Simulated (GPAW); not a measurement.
ZnCdS2 (P3m1), treated twice.

```xyz
4
Lattice="4.0108 0.0000 0.0000 -2.0054 3.4735 0.0000 0.0000 0.0000 6.6306" Properties=species:S:1:pos:R:3 pbc="T T T"
Zn    0.0000    0.0000    6.6290
Cd    0.0000    2.3156    3.3526
S     0.0000    2.3156    5.9146
S     0.0000    0.0000    2.3512
```

The cell and positions are those that the Materials Project relaxed with its own functionals (PBE, PBE+U or r2SCAN), kept fixed.

The first (GPAW, G0W0 on LDA, PAW, 3×3×2 mesh, 97 bands, screening to 60 eV, Godby-Needs plasmon pole) moved the gap on the mesh from 1.03 eV to 2.15 eV.

Q: What gap does the second give (GPAW, one-shot HSE06 on LDA, PAW, 3×3×2 mesh, static)?

2.38 eV, that is +0.24 eV from the first. A hybrid holds a fixed share of exchange, and no screening is computed.

The 3×3×2 mesh is coarse for this cell, which bears on the long-range parts of exchange and screening.

Measured cost of this study's runs, whether or not they are used above (GPAW, ZnCdS2, 4 atoms, cutoff 600 eV), all on 4 MPI ranks of Arm Neoverse V1, shared host:

| run | level | k-mesh | bands | screening cutoff | frequencies | wall time |
| --- | --- | --- | --- | --- | --- | --- |
| SCF | LDA | 6×6×4 | – | – | – | 13 s |
| states at fixed density | LDA | 3×3×2 | 219 | – | – | 53 s |
| G0W0 | LDA | 3×3×2 | 97 | 60 eV | plasmon pole | 16 s |
| hybrid levels | HSE06 on LDA | 3×3×2 | – | – | – | 3.1 s |

Each time is that of one step. Some steps read the files of earlier runs, which need not all be listed here.

[Paths, hosts, dates, memory and timing lines, banners, echoed tables and standing remarks are left out of the program output.]

[Logs are printed without paths, hosts, clocks, repeated set-up lines and the standing remarks that a program may print on its own settings, such as how far it seeks lower states.]

[Runs of the session that timed out or met a known fault of the program may be left out.]

[Hosts, paths, dates, database ids (printed as entryN), source tags and the programs' standing remarks are cut or masked in the printed files.]
